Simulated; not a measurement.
# Angle-resolved view of trilayer T-CdCl2, part 2 of 3

How far below the vacuum do the levels of trilayer T-CdCl2 lie, and where along the normal do they sit?

DFT, PBEsol, plane-wave PAW, default files, scalar-relativistic (the session's first sound run).

So far, ionisation potential, upper face (eV): step 3 (relaxing the atoms) 7.84.

## Step 4: Bands by layer (continued)

A(k,E), top over k along the path and E. Zero: valence-band maximum.

Ten even steps from '0' (0.02 eV⁻¹) to '9' (1.91 eV⁻¹), each cell a mean:
```
444444320000000001222111123444
000001133211011233333333331000
000000001232223210000000000000
000000000012221000000000000000
000000000000000000000000000000
000000000000000000000000000000
000000000000000000000000000000
000000000000000000000000000000
000000000000000000000000000000
000000000000000000000000000000
223333333457776544444455443322
776666789999999976555555556677
112345557997778998754322222111
234444575311111245566666654432
876666421000000012332222235678
454431111233333221123433334454
112233443322222234443344432211
443321100000000000012333333444
000000000000000000000000000000
000000000000000000000000000000
000000000000000000000111111100
666654333333333333456899998766
```
Columns: k along the path (Å⁻¹) from 0 to 2.57; rows upwards: E (eV) from -5.88 to 5.43.

A(k,E), middle over k along the path and E. Zero: valence-band maximum.

Ten even steps from '_' (0.02 eV⁻¹) to '@' (2.76 eV⁻¹), each cell a mean:
```
--==========--::..________________....::..........::----==--
__________....----::::......::::------------::::::::::______
________________..::..........::..__________....____________
____________________..........______________________________
____________________________________________________________
____________________________________________________________
____________________________________________________________
____________________________________________________________
____________________________________________________________
________________________..__________________________________
::::--------======++**##%%##****++++++++++++++++====------::
****++++++++**##%%@@@@@@@@@@@@%%**++++==========++++++******
....::--==****++**%%@@%%%%%%@@@@@@%%**==------------::::....
----========++****==::......::==++++**************++==------
####**++++**++--..______________..--==--::::::::--==++**####
**++++++==::......::::::::::::::......--==--::::::--==++++**
....::::::--====----::::::::::::--====----==========--::....
======----::..______________________..::::----==============
____________________________________________________________
____________________________________________________________
____________________________________________________________
========----::::::::::::::::::::::::::--==++********++======
```
Columns: k along the path (Å⁻¹) from 0 to 2.57; rows upwards: E (eV) from -5.88 to 5.43.

Peaks of A(k,E) at the labelled points: for each region the eleven nearest the zero at most, each over 6 % of that point's highest, and the highest may be left out; weight and spread sum the levels within three half widths or 0.3 eV, so near peaks share levels. Peaks of the spectral function, the first 40 of 57 rows:

```csv
point,weight on,E (eV),A (1/eV),weight near the peak,rms spread of levels (eV)
K,total,-3.52,6.555,3,0.023
K,total,-2.24,10.05,9,0.229
K,total,-1.86,7.966,6,0.18
K,total,-0.36,9.834,6,0.09
K,total,5.36,6.361,3,0.002
K,top,-3.5,1.34,0.598,0.005
K,top,-2.22,2.273,1.823,0.213
K,top,-1.86,1.614,1.37,0.179
K,top,-0.36,2.065,1.214,0.084
K,top,5.38,1.451,0.684,0
K,middle,-3.56,2.132,0.959,0.008
K,middle,-2.38,3.288,1.746,0.089
K,middle,-1.84,2.466,1.431,0.166
K,middle,-0.44,2.493,1.688,0.107
K,middle,-0.3,2.491,1.688,0.107
K,middle,5.36,1.99,0.937,0
Γ,total,-2.78,3.519,3,0.194
Γ,total,-2.56,3.134,3,0.194
Γ,total,-0.76,14.32,8,0.153
Γ,total,-0.16,13.89,7,0.061
Γ,total,3.56,2.513,2,0.206
Γ,total,3.96,2.638,2,0.206
Γ,total,4.44,2.465,1,0
Γ,top,-2.78,0.9,0.655,0.17
Γ,top,-0.74,2.8,1.302,0.045
Γ,top,-0.14,2.787,1.368,0.055
Γ,top,3.56,0.489,0.509,0.196
Γ,top,3.96,0.792,0.509,0.196
Γ,top,4.44,0.454,0.17,0
Γ,middle,-3,1.088,0.473,0.046
Γ,middle,-2.54,0.9,0.367,0.06
Γ,middle,-0.8,3.841,2.282,0.158
Γ,middle,-0.18,4.419,2.283,0.065
Γ,middle,3.56,0.869,0.408,0.099
Γ,middle,4.46,1.088,0.488,0
M,total,-3.44,5.015,4,0.217
M,total,-2.82,4.826,3,0.13
M,total,-1.6,7.89,6,0.202
M,total,-0.22,7.625,6,0.188
M,total,4.54,3.036,3,0.193
```

The DOS has structure finer than the step of the table below, so its rows give means over 1 eV, whole bins alone (the curve runs from -15.7 to 8.54 eV). Peaks (eV: height): total -13.2: 31.5, -6.1: 60.1, -0.3: 20.7, 5.0: 9.51; Cl 3p -6.4: 2.82, -1.7: 11.2, -0.3: 19.3, 5.0: 2.79; Cd 4d -6.1: 57.9; Cd 5s -13.6: 0.794, -3.5: 2.55, 5.0: 5.69; Cl 3s -13.2: 30.2.

* holds the states left over by the projection beside any projected weight of its own. Table of DOS by E, zero at the valence-band maximum; means over each step; values in states/eV/cell:

```csv
E (eV),total,Cl 3p,Cd 4d,Cd 5s,Cl 3s,Cd 5p*
-15,0,0,0,0,0,0
-14,1.68,0.0118,0.00516,0.229,1.43,3.8e-4
-13,10.3,0.0477,0.226,0.206,9.82,0.00274
-12,0,0,0,0,0,0
-11,0,0,0,0,0,0
-10,0,0,0,0,0,0
-9,0,0,0,0,0,0
-8,0,0,0,0,0,0
-7,2.76,0.215,2.53,0.00229,0.00824,0.00482
-6,27.2,1.11,25.8,0.0414,0.212,0.0289
-5,0,0,0,0,0,0
-4,1.23,0.817,0.0555,0.338,0.0167,0.00569
-3,6.85,5.15,0.241,1.16,0.207,0.0964
-2,8.37,7.86,0.208,0.0309,0.0280,0.240
-1,9.97,9.49,0.274,0.0211,0.0208,0.162
0,9.58,8.94,0.582,0.00472,0.00538,0.0466
1,0,0,0,0,0,0
2,0,0,0,0,0,0
3,0.00466,8.8e-4,0,0.00303,6.8e-4,5.8e-5
4,0.530,0.135,6.4e-4,0.327,0.0525,0.0158
5,5.42,1.59,0.00379,3.25,0.162,0.415
6,0.399,0.0168,7.9e-5,0.0301,9.8e-4,0.351
7,3.54,0.0602,6.1e-4,0.0544,0.00923,3.42
8,5.00,0.0899,0.00105,0.0377,0.00571,4.87
```

Sums over each group's atoms; a table of it gives point samples, which can step over narrow peaks. DOS of the group against E, zero at the valence-band maximum; 7 of 12 lines; values in states/eV:

```csv
E (eV),other layers: Cl 3p,layer 2: Cd 4d,other layers: Cd 4d,middle: Cd 4d,layer 1: Cl 3p,layer 3: Cl 3p,middle: Cd 5s
-14,6.8e-4,5.8e-5,5.8e-5,1.1e-4,1.6e-4,9.3e-5,0.0193
-12,0,0,0,0,0,0,0
-10,0,0,0,0,0,0,0
-8,0,0,0,0,0,0,0
-6,0.686,15.2,15.2,14.0,0.180,0.182,0.0156
-4,0.00742,1.6e-4,1.6e-4,4.4e-4,7.1e-4,0.00124,0.00228
-2,4.96,0.0729,0.0729,0.0794,1.15,1.22,0.0129
0,7.22,0.179,0.179,0.264,1.21,1.64,0.00113
2,0,0,0,0,0,0,0
4,0.0426,1.6e-4,1.6e-4,6.9e-5,0.0143,0.0134,0.0359
6,6.2e-4,0,0,0,8.4e-5,1.9e-4,1.5e-4
8,0.0740,2.8e-4,2.8e-4,3.6e-4,0.0157,0.0146,0.0167
```

This run's widths, added to any smearing of the DOS itself: Gaussian 0.45 eV, Lorentzian 0.05 eV plus 0.08 an eV of depth. Intensity against binding energy, zero at the valence-band maximum; values in % of the maximum within 13 eV:

```csv
binding energy (eV),21.2 eV,150 eV,1486.7 eV,8047.8 eV,9251.7 eV
-1.0,1.22,1.27,0.404,0.539,0.579
-0.5,4.54,4.49,0.895,0.971,1.02
0.0,64.6,63.3,9.29,7.89,7.96
0.5,87.6,87.9,12.0,10.3,10.4
1.0,60.1,60.2,7.28,6.56,6.77
1.5,64.9,64.9,7.78,7.37,7.69
2.0,49.4,49.2,6.55,6.79,7.18
2.5,37.1,37.5,5.75,8.27,9.23
3.0,30.6,32.4,6.41,16.7,19.9
3.5,23.0,24.6,6.09,17.9,21.6
4.0,6.39,6.69,3.60,6.61,7.54
4.5,2.66,2.70,4.50,5.42,5.68
5.0,2.86,2.64,8.97,9.56,9.71
5.5,6.80,5.59,28.8,29.3,29.4
6.0,20.1,15.8,89.2,89.3,89.4
6.5,18.6,14.8,75.4,75.4,75.4
7.0,5.88,4.97,22.8,23.2,23.3
7.5,2.05,2.06,7.81,8.49,8.65
8.0,1.07,1.37,4.00,4.85,5.04
8.5,0.676,1.17,2.53,3.58,3.82
9.0,0.476,1.17,1.85,3.15,3.45
9.5,0.357,1.29,1.51,3.18,3.56
10.0,0.281,1.55,1.38,3.59,4.09
10.5,0.227,2.02,1.43,4.48,5.18
11.0,0.189,2.87,1.68,6.20,7.23
11.5,-,4.55,2.32,9.66,11.3
12.0,-,8.37,3.90,17.6,20.7
12.5,-,18.3,8.09,38.1,44.9
13.0,-,35.4,15.5,74.1,87.4
13.5,-,34.1,15.0,72.8,85.9
14.0,-,17.8,7.98,38.7,45.7
14.5,-,8.33,3.79,18.1,21.3
15.0,-,4.48,2.09,9.69,11.4
15.5,-,2.77,1.32,5.96,7.02
```

Maxima picked by a test of local sharpness, so broad peaks and shoulders can be missing; peaks within 0.45 eV of a curve's cut are left out. Valence peaks, by row:

```csv
photon energy (eV),binding energy (eV),height (% of the maximum within 13 eV),main shell,its share (%)
21.2,6.233,23.27,Cd 4d,69.65
21.2,1.433,65.19,Cl 3p,99.51
21.2,0.283,100,Cl 3p,99.21
150,13.23,38.72,Cl 3s,98.67
150,6.233,18.26,Cd 4d,53.67
150,1.433,65.2,Cl 3p,99.19
150,0.283,100,Cl 3p,99.34
1487,13.23,16.96,Cl 3s,94.43
1487,6.183,100,Cd 4d,98.68
1487,3.233,6.783,Cl 3p,40.12
1487,1.483,7.795,Cl 3p,79.03
1487,0.283,14.07,Cl 3p,66.75
8048,13.23,81.73,Cl 3s,96.83
8048,6.183,100,Cd 4d,95.98
8048,3.283,20.28,Cd 5s,64.4
8048,1.583,7.404,Cl 3p,59.26
8048,0.283,11.86,Cl 3p,57.05
9252,13.23,96.43,Cl 3s,96.78
9252,6.183,100,Cd 4d,95.3
9252,3.283,24.45,Cd 5s,68.37
9252,1.583,7.74,Cl 3p,56.72
9252,0.283,11.97,Cl 3p,56.58
```

The planar mean, electrostatic potential oscillates, so the rows of the table below give means over windows of 1 Å about each position, cut where the curve ends. Its maxima inside the range that stand out by 2 % of the span (Å: eV): 8.6: -1.50, 9.8: -1.66, 12.0: 7.19, 14.2: -1.61, 15.4: -1.61, 17.6: 7.19, 19.8: -1.66, 21.0: -1.50. Its minima: 8.0: -2.95, 9.2: -2.98, 10.5: -3.08, 13.4: -3.05, 14.8: -3.02, 16.1: -3.05, 19.1: -3.08, 20.4: -2.98, 21.6: -2.95.

From the valence-band maximum. The planar mean, electrostatic potential by z; means over each step:

z (Å), planar mean, electrostatic potential (eV) and a bar from the least value:
```
        0       7.84 ##############################
        1       7.84 ##############################
        2       7.84 ##############################
        3       7.84 ##############################
        4       7.84 ##############################
        5       7.83 ##############################
        6       7.70 ##############################
        7       4.40 ####################
        8      -2.27 
        9      -2.37 
       10      -2.22 #
       11       0.80 #########
       12       6.77 ###########################
       13       0.58 #########
       14      -2.20 #
       15      -2.40 
       16      -2.31 
       17       4.56 ####################
       18       5.44 #######################
       19      -2.06 #
       20      -2.29 
       21      -2.08 #
       22      -0.44 ######
       23       6.96 ###########################
       24       7.81 ##############################
       25       7.83 ##############################
       26       7.84 ##############################
       27       7.84 ##############################
       28       7.84 ##############################
       29       7.84 ##############################
```

Shapes are the site's partial DOS without matrix elements, which overweights lines from ligand s bands. Table of intensity by emission energy less the core level's binding energy, zero at the valence-band maximum; read off at these points; values in % of the unpolarised maximum:

```csv
emission energy less the core level's binding energy (eV),Cl K-beta,"Cl K-beta, E along x","Cl K-beta, E along y","Cl K-beta, E along z","Cl L2,3"
-15.0,0.312,0.285,0.285,0.364,12.4
-14.0,0.454,0.370,0.370,0.622,48.8
-13.0,0.569,0.453,0.453,0.800,91.5
-12.0,0.534,0.499,0.499,0.603,22.7
-11.0,0.614,0.614,0.614,0.613,7.53
-10.0,0.793,0.814,0.814,0.752,3.67
-9.0,1.13,1.18,1.18,1.03,2.19
-8.0,1.91,2.04,2.04,1.65,1.53
-7.0,5.01,5.53,5.53,3.95,1.64
-6.0,8.19,8.55,8.55,7.47,3.70
-5.0,6.33,6.66,6.66,5.66,0.978
-4.0,17.0,18.7,18.7,13.5,1.07
-3.0,44.9,45.1,45.1,44.5,3.83
-2.0,70.7,75.5,75.5,61.0,1.02
-1.0,88.8,87.7,87.7,91.0,0.689
-0.5,99.3,90.8,90.8,116,0.548
-0.4,99.5,90.4,90.4,118,0.518
0.0,75.6,67.2,67.2,92.5,0.357
1.0,12.0,10.9,10.9,14.1,0.219
```

Broadened DOS, unweighted empty DOS against E, zero at the valence-band maximum; read off at these points:

```csv
E (eV),"broadened DOS, unweighted empty DOS (states/eV/cell)"
-0.96,0
-0.76,0
-0.46,0
-0.26,0
0.04,0
0.24,0
0.44,0
0.74,0
0.94,0
1.24,0
1.44,0
1.64,0
1.94,0
2.14,0
2.44,0
2.64,1.0e-5
2.84,2.3e-4
3.14,0.00758
3.34,0.0380
3.64,0.172
3.84,0.306
4.14,0.700
4.34,1.38
4.54,2.86
4.84,6.19
5.04,6.95
5.34,3.95
5.54,1.56
5.74,0.442
6.04,0.423
6.24,0.734
6.54,1.79
6.74,2.83
6.94,3.52
7.24,4.12
7.44,4.57
7.74,4.81
7.94,4.79
```

Recipe: projected DOS times atomic cross section and asymmetry factor (linear light, 0° from the polarisation), occupied states only, Fermi edge at 300 K, a Lorentzian width of 0.05 eV growing by 0.08 eV per eV of binding energy, and a resolution of 0.45 eV. Each atom is damped by exp[−depth/(λ cos θ)], θ = 45° from the normal, λ from the universal curve. Curves are cut 10 eV under the photon energy, above any shell that the free atom's threshold puts out of reach, or at the lower edge of the window: 11.2 eV at 21.2 eV, 15.7 eV at 150 eV, 15.7 eV at 1486.7 eV, 15.7 eV at 8047.8 eV and 15.7 eV at 9251.7 eV. A star in tables and legends marks shells that hold the states left over by the projection (0.7 % of the filled ones), a stand-in for orbitals that the files don't project on. Matrix elements of the solid and inelastic losses aren't modelled, nor non-dipole terms, which matter above 3 keV.

How the area divides among the shells (%):

```csv
shell,21.2 eV,150 eV,1486.7 eV,8047.8 eV,9251.7 eV
Cl 3s,0.0,25.0,17.4,49.7,53.1
Cl 3p,90.9,70.1,11.2,4.7,4.2
Cd 5s,0.0,0.6,0.9,5.9,6.9
Cd 4d,9.0,4.2,70.4,39.5,35.5
```

Regions along c: top from 19.7 to 25.8 Å, middle from 12.7 to 16.9 Å.

States with weight above 0.08 nearest the zero at K of the zone, within the window kept, -6.2 to 5.4 eV (levels that the program groups as degenerate share a row):

```csv
E (eV),"weight, total","weight, top","weight, middle"
-2.40,2.00,0.20,1.07
-2.38,1.00,0.25,0.22
-2.22,1.00,0.36,0.02
-2.19,2.00,0.42,0.43
-1.85,2.00,0.45,0.31
-1.83,1.00,0.14,0.67
-0.49,2.00,0.35,0.82
-0.40,1.00,0.27,0.01
-0.34,1.00,0.25,0.05
-0.27,2.00,0.34,0.80
```

States with weight above 0.08 nearest the zero at Γ of the zone, within the window kept, -6.2 to 5.4 eV (levels that the program groups as degenerate share a row):

```csv
E (eV),"weight, total","weight, top","weight, middle"
-2.53,1.00,0.22,0.35
-1.20,1.00,0.19,0.34
-0.85,2.00,0.16,1.17
-0.77,2.00,0.49,0.02
-0.72,1.00,0.29,0.04
-0.71,2.00,0.36,0.72
-0.27,1.00,0.14,0.39
-0.21,2.00,0.30,1.10
-0.14,2.00,0.60,0.02
-0.09,2.00,0.32,0.78
```

States with weight above 0.08 nearest the zero at M of the zone, within the window kept, -6.2 to 5.4 eV (levels that the program groups as degenerate share a row):

```csv
E (eV),"weight, total","weight, top","weight, middle"
-1.59,1.00,0.18,0.38
-1.57,1.00,0.17,0.41
-1.37,1.00,0.29,0.02
-1.17,1.00,0.14,0.40
-0.57,1.00,0.18,0.39
-0.31,1.00,0.15,0.49
-0.27,1.00,0.31,0.02
-0.17,1.00,0.29,0.01
-0.06,1.00,0.14,0.44
0.00,1.00,0.15,0.40
```

The largest force component on a free atom is 0.061 eV/Å. The relaxation held a dispersion term that this run leaves out, so the two needn't agree; the term doesn't enter the levels.

Measured cost: 24 s on 4 threads of Arm Neoverse V1, shared host (SCF, states at listed k-points, fields at the nuclei and DOS, PBEsol, CdCl2, 9 atoms, k-mesh 12×12×1, cutoff 420 eV).

(Part 2 of 3 ends here.)

[Logs are printed without paths, hosts, clocks, repeated set-up lines and the standing remarks that a program may print on its own settings, such as how far it seeks lower states.]

[Hosts, paths, dates, database ids (printed as entryN), source tags and the programs' standing remarks are cut or masked in the printed files.]

[Maps of the electrostatic potential energy from the program leave out the sawtooth potential of an applied field or a dipole correction, so their vacuum need not be flat; work functions include it.]
